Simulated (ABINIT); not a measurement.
Two runs on CdS (Greenockite).

```xyz
4
Lattice="4.1370 0.0000 0.0000 -2.0685 3.5827 0.0000 0.0000 0.0000 6.7144" Properties=species:S:1:pos:R:3 pbc="T T T"
Cd    2.0685    1.1942    0.0000
Cd    0.0000    2.3885    3.3572
S     2.0685    1.1942    2.5179
S     0.0000    2.3885    5.8751
```

The cell and positions come from the Crystallography Open Database and are kept as given unless a step says otherwise.

The first (ABINIT, G0W0 on PBE, norm-conserving files, 3×3×2 mesh, 83 bands, screening to 50.3 eV, Godby-Needs plasmon pole) moved the gap on the mesh from 1.20 eV to 2.03 eV.

**Question.** What gap does the second give (ABINIT, G0W0 on PBE, norm-conserving files, 3×3×2 mesh, 116 bands, screening to 68.6 eV, Godby-Needs plasmon pole)?

2.03 eV, that is −0.01 eV from the first. More bands and a higher cutoff deepen the correlation part, unequally for the two edges.

In the G0W0 run levels were corrected at 2 k points alone, so a gap called «on the mesh» is the least over those, and an edge elsewhere would be missed.

The 3×3×2 mesh is coarse for this cell, which bears on the long-range parts of exchange and screening.

Wall times in the study that this comes from, which may hold more runs than are used here (ABINIT, PBE, CdS, 4 atoms, cutoff 47 Ha), all on 4 MPI ranks of Arm Neoverse V1, shared host:

| run | k-mesh | bands | screening cutoff | frequencies | wall time |
| --- | --- | --- | --- | --- | --- |
| SCF | 3×3×4 | – | – | – | 53 s |
| states at fixed density | 3×3×2 | 531 | – | – | 21 min |
| screening | 3×3×2 | 83 | 1.9 Ha | plasmon pole | 26 s |
| G0W0 self-energy | 3×3×2 | 83 | 1.9 Ha | plasmon pole | 5.5 s |
| screening | 3×3×2 | 116 | 2.5 Ha | plasmon pole | 39 s |
| G0W0 self-energy | 3×3×2 | 116 | 2.5 Ha | plasmon pole | 6.7 s |

Each time is that of one step. Some steps read the files of earlier runs, which need not all be listed here.

[Paths, hosts, dates, memory and timing lines, banners, echoed tables and standing remarks are left out of the program output.]

[Logs are printed without paths, hosts, clocks, repeated set-up lines and the standing remarks that a program may print on its own settings, such as how far it seeks lower states.]

[Runs of the session that timed out or met a known fault of the program may be left out.]

[Hosts, paths, dates, database ids (printed as entryN), source tags and the programs' standing remarks are cut or masked in the printed files.]

[G0W0 gaps are taken among the corrected bands and points alone; a level outside them can change the order at an edge.]

[Where the unnamed code stands beside ABINIT at settings called matched, ABINIT's density can come from a denser mesh and the files from another edition; pairs whose starting gaps differed by over 0.03 eV were left out, so agreement reads better than it is.]
